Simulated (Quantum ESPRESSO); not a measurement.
**GaN under biaxial strain, [111] free**

How do the gap, the valleys and the masses of GaN change in a film strained to its substrate, grown along [111]? The cell was relaxed beforehand at this level; its volume lies 2.9 % over that of the starting entry.

Main program and level: Quantum ESPRESSO 7.5; DFT PBE, scalar-relativistic, plane waves, PseudoDojo norm-conserving pseudopotentials, table sr-pbe-0.4.1-standard.

## Step 1: The structure

Symmetry: F-43m, No. 216, cubic system. The conventional cell has a = 4.549 Å, b = 4.549 Å, c = 4.549 Å, α = 90.00°, β = 90.00°, γ = 90.00°. Ga has 4 N at 1.97 Å nearest. Nearest to N lie 4 Ga at 1.97 Å. Farther neighbours and most contacts between anions are not listed.

## Step 2: Ground state

The ground state of the cell from which the strained cells are made.

scf.in reads:

```
&control
   calculation = 'scf'
   prefix = 'x'
   outdir = './tmp'
   pseudo_dir = './pseudo'
   tprnfor = .true.
   tstress = .true.
/
&system
   ibrav = 0
   nat = 2
   ntyp = 2
   ecutwfc = 84.0
   occupations = 'fixed'
   nbnd = 11
/
&electrons
   conv_thr = 1.0d-12
   mixing_beta = 0.7
   electron_maxstep = 100
/
ATOMIC_SPECIES
 Ga     69.7230  Ga.upf
 N      14.0070  N.upf
CELL_PARAMETERS angstrom
     0.000000000    2.274735480    2.274735480
     2.274735480    0.000000000    2.274735480
     2.274735480    2.274735480    0.000000000
ATOMIC_POSITIONS crystal
 Ga     0.000000000   0.000000000   0.000000000
 N      0.250000000   0.250000000   0.250000000
K_POINTS automatic
 8 8 8 0 0 0
```

Launch:

```console
$ OMP_NUM_THREADS=1 mpirun -n 4 pw.x -nk 4 -in scf.in > scf.out
```

Log:

```text
Program PWSCF v.7.5

     This program is part of the open-source Quantum ESPRESSO suite
     for quantum simulation of materials; please cite
         "P. Giannozzi et al., J. Phys.:Condens. Matter 21 395502 (2009);
         "P. Giannozzi et al., J. Phys.:Condens. Matter 29 465901 (2017);
         "P. Giannozzi et al., J. Chem. Phys. 152 154105 (2020);
     in publications or presentations arising from this work. More details at

     Message from routine setup:
[...]
Total force =     0.000000     Total SCF correction =     0.000000

     Computing stress (Cartesian axis) and pressure

          total   stress  (Ry/bohr**3)                   (kbar)     P=        0.15
   0.00000099  -0.00000000  -0.00000000            0.15       -0.00       -0.00
  -0.00000000   0.00000099  -0.00000000           -0.00        0.15       -0.00
  -0.00000000  -0.00000000   0.00000099           -0.00       -0.00        0.15

     Writing all to output data dir ./tmp/x.save/ :
     XML data file, charge density, pseudopotentials, collected wavefunctions

   JOB DONE.
[key lines of the parts left out:]
!    total energy              =    -173.76054959 Ry
convergence has been achieved in  16 iterations
```

It took 4.8 s on 4 MPI ranks of Arm Neoverse V2, shared host; peak memory 0.08 GiB.

Numbers from this step:

- free energy: -2364.1327 eV
- energy per atom: -1182.0664 eV
- volume per atom: 11.77 Å³
- pressure: 0.015 GPa
- gap on the ground-state mesh: 1.575 eV

At this level the gap is 1.57 eV on the k-mesh of the self-consistent run, which can miss the band edges.

## Step 3: Cell, strain +0 %

The unstrained member of the series.

Edit scf.in of step 2 so:

```diff
@@ -13,7 +13,8 @@
    ecutwfc = 84.0
-   occupations = 'fixed'
-   nbnd = 11
+   occupations = 'smearing'
+   smearing = 'gaussian'
+   degauss = 0.001
 /
 &electrons
-   conv_thr = 1.0d-12
+   conv_thr = 1.0d-10
    mixing_beta = 0.7
```

Log:

```text
[banner, memory and clock lines left out]
Program PWSCF v.7.5

     Message from routine setup:
     using ibrav=0 with symmetry is DISCOURAGED, use correct ibrav instead

     G-vector sticks info

     bravais-lattice index     =            0
     lattice parameter (alat)  =       6.0792  a.u.
     unit-cell volume          =     158.8617 (a.u.)^3
     number of atoms/cell      =            2
     number of atomic types    =            2
[...]
Total force =     0.000000     Total SCF correction =     0.000000

     Computing stress (Cartesian axis) and pressure

          total   stress  (Ry/bohr**3)                   (kbar)     P=        0.15
   0.00000101  -0.00000000  -0.00000000            0.15       -0.00       -0.00
  -0.00000000   0.00000101  -0.00000000           -0.00        0.15       -0.00
  -0.00000000  -0.00000000   0.00000101           -0.00       -0.00        0.15

     XML data file, charge density, pseudopotentials, collected wavefunctions
[key lines of the parts left out:]
!    total energy              =    -173.76054959 Ry
the Fermi energy is    10.9899 ev
convergence has been achieved in  12 iterations
```

Run time: 4.3 s. Hardware: 4 MPI ranks; peak memory 0.08 GiB.

The pressure is 0.01 GPa.

The run ends at a pressure of 0.01 GPa.

## Step 4: Band edges, strain +0 %

The curvature is taken from levels at small steps around each extremum, in 13 directions and at two step lengths.

bands.in reads:

```
&control
  verbosity = 'high'
   calculation = 'bands'
   prefix = 'x'
   outdir = './tmp'
   pseudo_dir = './pseudo'
/
&system
  nbnd = 17
   ibrav = 0
   nat = 2
   ntyp = 2
   ecutwfc = 84.0
   occupations = 'smearing'
   smearing = 'gaussian'
   degauss = 0.001
/
&electrons
  diago_full_acc = .true.
  diago_thr_init = 1.0d-9
   conv_thr = 1.0d-10
   mixing_beta = 0.7
   electron_maxstep = 100
/
ATOMIC_SPECIES
 Ga     69.7230  Ga.upf
 N      14.0070  N.upf
CELL_PARAMETERS angstrom
     0.000000000    2.274735480    2.274735480
     2.274735480    0.000000000    2.274735480
     2.274735480    2.274735480    0.000000000
ATOMIC_POSITIONS crystal
 Ga     0.000000000   0.000000000   0.000000000
 N      0.250000000   0.250000000   0.250000000
K_POINTS crystal
 106
   0.000000000  0.000000000  0.000000000 1
   0.000000000  0.002896283  0.002896283 1
   0.002896283  0.000000000  0.002896283 1
   0.002896283  0.002896283  0.000000000 1
   0.002047981  0.002047981  0.004095963 1
  -0.002047981  0.002047981  0.000000000 1
   0.002047981  0.004095963  0.002047981 1
  -0.002047981  0.000000000  0.002047981 1
      [... 98 more points cut here ...]
```

Launch:

```console
$ OMP_NUM_THREADS=1 mpirun -n 4 pw.x -nk 4 -in bands.in > bands.out
```

Log:

```text
[banner, memory and clock lines left out]
Program PWSCF v.7.5

     Atomic positions and unit cell read from directory:
     ./tmp/x.save/

     Message from routine setup:
     using ibrav=0 with symmetry is DISCOURAGED, use correct ibrav instead

     G-vector sticks info

     bravais-lattice index     =            0
     lattice parameter (alat)  =       6.0792  a.u.
     unit-cell volume          =     158.8617 (a.u.)^3
     number of atoms/cell      =            2
     number of atomic types    =            2
     number of electrons       =        18.00
[...]
k = 0.0041-0.0000 0.0000 (  2085 PWs)   bands (ev):

    -5.5279  -3.3958  -3.3958  -3.3958  -3.1161  -3.1160  10.1424  10.1438
[...]
28.7716

          k =-0.0000 0.0041 0.0000 (  2085 PWs)   bands (ev):

[...]
28.7716

          k = 0.0000-0.0000 0.0041 (  2085 PWs)   bands (ev):

[...]
28.7716

     [... levels at further points cut ...]
          k = 0.0089-0.0089-0.0089 (  2085 PWs)   bands (ev):

    -5.5264  -3.3956  -3.3956  -3.3952  -3.1161  -3.1161  10.1170  10.1424
    10.1424  11.7424  20.3089  20.3213  20.3213  27.3906  28.7090  28.7090
    28.7562

     XML data file, pseudopotentials, collected wavefunctions
```

Elapsed: 7.8 s, on 4 MPI ranks; peak memory 0.08 GiB; 31 s of CPU time.

Principal masses from central differences at 0.008 and 0.03 1/Å; none where several bands meet, where no mass tensor could be fitted or where the gap at the point is too small for a parabola; 0.04 and 0.08 1/Å away from Γ, extrapolated to zero step, since the plane-wave count jumps with k. Band extrema:

| band | point | k1 | k2 | k3 | valleys in the zone | degeneracy | E - E_VBM (eV) | direct gap there (eV) | m1 (m_e) | m2 (m_e) | m3 (m_e) | DOS mass of one valley (m_e) | conductivity mass (m_e) | non-parabolicity (1/eV) |
| --- | --- | --- | --- | --- | --- | --- | --- | --- | --- | --- | --- | --- | --- | --- |
| conduction | Γ | 0 | 0 | 0 | 1 | 1 | 1.575 | 1.575 | 0.144 | 0.144 | 0.144 | 0.144 | 0.144 | - |
| valence | Γ | 0 | 0 | 0 | 1 | 3 | 0 | 1.575 | - | - | - | - | - | - |

The gap is 1.575 eV. Spin–orbit coupling, left out, would remix the top valence bands.

## Step 5: Cell, strain -0.5 %

The strain in the plane is imposed. The free axis is adjusted in a few runs until its stress vanishes, with the ions relaxed where symmetry leaves them free; the last run is shown.

The cell differs from the one that the last finished run ended in (α 60.0 → 59.7°, β 60.0 → 59.7°, γ 60.0 → 59.7°; other edges change by under 0.2 %).

relax.in reads:

```
&control
   calculation = 'relax'
   prefix = 'x'
   outdir = './tmp'
   pseudo_dir = './pseudo'
   tprnfor = .true.
   tstress = .true.
   forc_conv_thr = 1.5d-04
   etot_conv_thr = 1.0d-06
   nstep = 40
/
&system
   ibrav = 0
   nat = 2
   ntyp = 2
   ecutwfc = 84.0
   occupations = 'smearing'
   smearing = 'gaussian'
   degauss = 0.001
/
&electrons
   conv_thr = 1.0d-10
   mixing_beta = 0.7
   electron_maxstep = 100
/
&ions
/
ATOMIC_SPECIES
 Ga     69.7230  Ga.upf
 N      14.0070  N.upf
CELL_PARAMETERS angstrom
     0.010837838    2.274199641    2.274199641
     2.274199641    0.010837838    2.274199641
     2.274199641    2.274199641    0.010837838
ATOMIC_POSITIONS crystal
 Ga     0.000000000   0.000000000   0.000000000
 N      0.250000000   0.250000000   0.250000000
K_POINTS automatic
 8 8 8 0 0 0
```

Launch:

```console
$ OMP_NUM_THREADS=1 mpirun -n 4 pw.x -nk 4 -in relax.in > relax.out
```

Log:

```text
[banner, memory and clock lines left out]
Program PWSCF v.7.5

     Message from routine setup:
     using ibrav=0 with symmetry is DISCOURAGED, use correct ibrav instead

     G-vector sticks info

     bravais-lattice index     =            0
     lattice parameter (alat)  =       6.0778  a.u.
     unit-cell volume          =     157.6147 (a.u.)^3
     number of atoms/cell      =            2
     number of atomic types    =            2
[...]
bfgs converged in   4 scf cycles and   3 bfgs steps
     (criteria: energy <  1.0E-06 Ry, force <  1.5E-04 Ry/Bohr)

     End of BFGS Geometry Optimization

     Final energy             =    -173.7604354558 Ry

     File ./tmp/x.bfgs deleted, as requested
Begin final coordinates

ATOMIC_POSITIONS (crystal)
Ga               0.0003353791        0.0003353791        0.0003353791
N                0.2496646209        0.2496646209        0.2496646209
End final coordinates

     XML data file, charge density, pseudopotentials, collected wavefunctions
[key lines of the parts left out:]
!    total energy              =    -173.76043546 Ry
the Fermi energy is    11.1217 ev
convergence has been achieved in   4 iterations
```

It took 17 s on 4 MPI ranks; peak memory 0.19 GiB; 68 s of CPU time.

Hardly anything moved in the relaxation; the energy changed by under 0.2 meV an atom.

With a free strain of +0.21 %, built into this cell, the stress on the free axis is gone.

## Step 6: Band edges, strain -0.5 %

bands.in reads:

```
&control
  verbosity = 'high'
   calculation = 'bands'
   prefix = 'x'
   outdir = './tmp'
   pseudo_dir = './pseudo'
/
&system
  nbnd = 17
   ibrav = 0
   nat = 2
   ntyp = 2
   ecutwfc = 84.0
   occupations = 'smearing'
   smearing = 'gaussian'
   degauss = 0.001
/
&electrons
  diago_full_acc = .true.
  diago_thr_init = 1.0d-9
   conv_thr = 1.0d-10
   mixing_beta = 0.7
   electron_maxstep = 100
/
ATOMIC_SPECIES
 Ga     69.7230  Ga.upf
 N      14.0070  N.upf
CELL_PARAMETERS angstrom
     0.010837838    2.274199641    2.274199641
     2.274199641    0.010837838    2.274199641
     2.274199641    2.274199641    0.010837838
ATOMIC_POSITIONS crystal
 Ga     0.000335379   0.000335379   0.000335379
 N      0.249664621   0.249664621   0.249664621
K_POINTS crystal
 106
   0.000000000  0.000000000  0.000000000 1
   0.000013799  0.002895601  0.002895601 1
   0.002895601  0.000013799  0.002895601 1
   0.002895601  0.002895601  0.000013799 1
   0.002057257  0.002057257  0.004094998 1
  -0.002037742  0.002037742  0.000000000 1
   0.002057257  0.004094998  0.002057257 1
  -0.002037742  0.000000000  0.002037742 1
      [... 98 more points cut here ...]
```

Launch:

```console
$ OMP_NUM_THREADS=1 mpirun -n 4 pw.x -nk 4 -in bands.in > bands.out
```

Log:

```text
[banner, memory and clock lines left out]
Program PWSCF v.7.5

     Atomic positions and unit cell read from directory:
     ./tmp/x.save/

     Message from routine setup:
     using ibrav=0 with symmetry is DISCOURAGED, use correct ibrav instead

     G-vector sticks info

     bravais-lattice index     =            0
     lattice parameter (alat)  =       6.0778  a.u.
     unit-cell volume          =     157.6147 (a.u.)^3
     number of atoms/cell      =            2
     number of atomic types    =            2
     number of electrons       =        18.00
[...]
k = 0.0041-0.0000-0.0000 (  2085 PWs)   bands (ev):

    -5.4688  -3.2801  -3.2783  -3.2782  -2.9919  -2.9918  10.2371  10.2817
[...]
28.9810

          k =-0.0000 0.0041-0.0000 (  2085 PWs)   bands (ev):

[...]
28.9810

          k =-0.0000-0.0000 0.0041 (  2085 PWs)   bands (ev):

[...]
28.9810

     [... levels at further points cut ...]
          k = 0.0089-0.0089-0.0089 (  2085 PWs)   bands (ev):

    -5.4672  -3.2798  -3.2781  -3.2777  -2.9919  -2.9919  10.2313  10.2613
    10.2811  11.9154  20.3913  20.5370  20.5481  27.6178  28.8498  28.9173
    28.9623

     XML data file, pseudopotentials, collected wavefunctions
```

It took 8.3 s on 4 MPI ranks; peak memory 0.19 GiB.

Principal masses from central differences at 0.008 and 0.03 1/Å; none where several bands meet, where no mass tensor could be fitted or where the gap at the point is too small for a parabola; 0.04 and 0.08 1/Å away from Γ, extrapolated to zero step, since the plane-wave count jumps with k. Band extrema:

```
      band  point  k1  k2  k3  valleys in the zone  degeneracy  E - E_VBM (eV)  direct gap there (eV)  m1 (m_e)  m2 (m_e)  m3 (m_e)  DOS mass of one valley (m_e)  conductivity mass (m_e)  non-parabolicity (1/eV)
conduction      Γ   0   0   0                    1           1            1.61                   1.61     0.146     0.149     0.149                         0.148                    0.148                        -
   valence      Γ   0   0   0                    1           2               0                   1.61         -         -         -                             -                        -                        -
```

The gap is 1.610 eV, +35 meV against the first member of the series.

## Step 7: Cell, strain +0.5 %

The cell differs from the one that the last finished run ended in (α 59.7 → 60.3°, β 59.7 → 60.3°, γ 59.7 → 60.3°; other edges change by under 0.2 %).

Edit relax.in of step 5 so:

```diff
@@ -31,5 +31,5 @@
 CELL_PARAMETERS angstrom
-     0.010837838    2.274199641    2.274199641
-     2.274199641    0.010837838    2.274199641
-     2.274199641    2.274199641    0.010837838
+    -0.010667457    2.275441700    2.275441700
+     2.275441700   -0.010667457    2.275441700
+     2.275441700    2.275441700   -0.010667457
 ATOMIC_POSITIONS crystal
```

Launch:

```console
$ OMP_NUM_THREADS=1 mpirun -n 4 pw.x -nk 4 -in relax.in > relax.out
```

Log:

```text
[banner, memory and clock lines left out]
Program PWSCF v.7.5

     Message from routine setup:
     using ibrav=0 with symmetry is DISCOURAGED, use correct ibrav instead

     G-vector sticks info

     bravais-lattice index     =            0
     lattice parameter (alat)  =       6.0811  a.u.
     unit-cell volume          =     160.1279 (a.u.)^3
     number of atoms/cell      =            2
     number of atomic types    =            2
[...]
bfgs converged in   4 scf cycles and   3 bfgs steps
     (criteria: energy <  1.0E-06 Ry, force <  1.5E-04 Ry/Bohr)

     End of BFGS Geometry Optimization

     Final energy             =    -173.7604428697 Ry

     File ./tmp/x.bfgs deleted, as requested
Begin final coordinates

ATOMIC_POSITIONS (crystal)
Ga              -0.0003161528       -0.0003161528       -0.0003161528
N                0.2503161528        0.2503161528        0.2503161528
End final coordinates

     XML data file, charge density, pseudopotentials, collected wavefunctions
[key lines of the parts left out:]
!    total energy              =    -173.76044287 Ry
the Fermi energy is    10.8360 ev
convergence has been achieved in   4 iterations
```

Run time: 18 s. Hardware: 4 MPI ranks; peak memory 0.19 GiB; 72 s of CPU time.

Hardly anything moved in the relaxation; the energy changed by under 0.2 meV an atom.

With a free strain of -0.20 %, built into this cell, the stress on the free axis is gone.

## Step 8: Band edges, strain +0.5 %

bands.in reads:

```
&control
  verbosity = 'high'
   calculation = 'bands'
   prefix = 'x'
   outdir = './tmp'
   pseudo_dir = './pseudo'
/
&system
  nbnd = 17
   ibrav = 0
   nat = 2
   ntyp = 2
   ecutwfc = 84.0
   occupations = 'smearing'
   smearing = 'gaussian'
   degauss = 0.001
/
&electrons
  diago_full_acc = .true.
  diago_thr_init = 1.0d-9
   conv_thr = 1.0d-10
   mixing_beta = 0.7
   electron_maxstep = 100
/
ATOMIC_SPECIES
 Ga     69.7230  Ga.upf
 N      14.0070  N.upf
CELL_PARAMETERS angstrom
    -0.010667457    2.275441700    2.275441700
     2.275441700   -0.010667457    2.275441700
     2.275441700    2.275441700   -0.010667457
ATOMIC_POSITIONS crystal
 Ga    -0.000316153  -0.000316153  -0.000316153
 N      0.250316153   0.250316153   0.250316153
K_POINTS crystal
 106
   0.000000000  0.000000000  0.000000000 1
  -0.000013582  0.002897182  0.002897182 1
   0.002897182 -0.000013582  0.002897182 1
   0.002897182  0.002897182 -0.000013582 1
   0.002039013  0.002039013  0.004097235 1
  -0.002058221  0.002058221  0.000000000 1
   0.002039013  0.004097235  0.002039013 1
  -0.002058221  0.000000000  0.002058221 1
      [... 98 more points cut here ...]
```

Launch:

```console
$ OMP_NUM_THREADS=1 mpirun -n 4 pw.x -nk 4 -in bands.in > bands.out
```

Log:

```text
[banner, memory and clock lines left out]
Program PWSCF v.7.5

     Atomic positions and unit cell read from directory:
     ./tmp/x.save/

     Message from routine setup:
     using ibrav=0 with symmetry is DISCOURAGED, use correct ibrav instead

     G-vector sticks info

     bravais-lattice index     =            0
     lattice parameter (alat)  =       6.0811  a.u.
     unit-cell volume          =     160.1279 (a.u.)^3
     number of atoms/cell      =            2
     number of atomic types    =            2
     number of electrons       =        18.00
[...]
k = 0.0041 0.0000 0.0000 (  2085 PWs)   bands (ev):

    -5.5870  -3.5139  -3.5139  -3.5123  -3.2408  -3.2408  10.0056  10.0066
[...]
28.6395

          k = 0.0000 0.0041 0.0000 (  2085 PWs)   bands (ev):

[...]
28.6395

          k = 0.0000 0.0000 0.0041 (  2085 PWs)   bands (ev):

[...]
28.6395

     [... levels at further points cut ...]
          k = 0.0089-0.0089-0.0089 (  2085 PWs)   bands (ev):

    -5.5855  -3.5137  -3.5133  -3.5121  -3.2408  -3.2408   9.9809  10.0051
    10.0446  11.5667  20.0858  20.0967  20.2485  27.1586  28.5011  28.5374
    28.5875

     XML data file, pseudopotentials, collected wavefunctions
```

Wall time 8.1 s (4 MPI ranks); peak memory 0.19 GiB; 32 s of CPU time.

Principal masses from central differences at 0.008 and 0.03 1/Å; none where several bands meet, where no mass tensor could be fitted or where the gap at the point is too small for a parabola; 0.04 and 0.08 1/Å away from Γ, extrapolated to zero step, since the plane-wave count jumps with k; none for the valence maximum, since another band lies close below it and the curvature changes within a few kT or between the two step lengths. Band extrema:

```
      band  point  k1  k2  k3  valleys in the zone  degeneracy  E - E_VBM (eV)  direct gap there (eV)  m1 (m_e)  m2 (m_e)  m3 (m_e)  DOS mass of one valley (m_e)  conductivity mass (m_e)  non-parabolicity (1/eV)
conduction      Γ   0   0   0                    1           1           1.494                  1.494     0.139     0.139     0.141                          0.14                     0.14                        -
   valence      Γ   0   0   0                    1           1               0                  1.494         -         -         -                             -                        -                        -
```

The gap is 1.494 eV, -81 meV against the first member of the series.

(Continued in part 2 of 3.)

[Launcher and loader lines and one remark on files are left out of these logs.]

[Logs are printed without paths, hosts, clocks, repeated set-up lines and the standing remarks that a program may print on its own settings, such as how far it seeks lower states.]

[Hosts, paths, dates, database ids (printed as entryN), source tags and the programs' standing remarks are cut or masked in the printed files.]
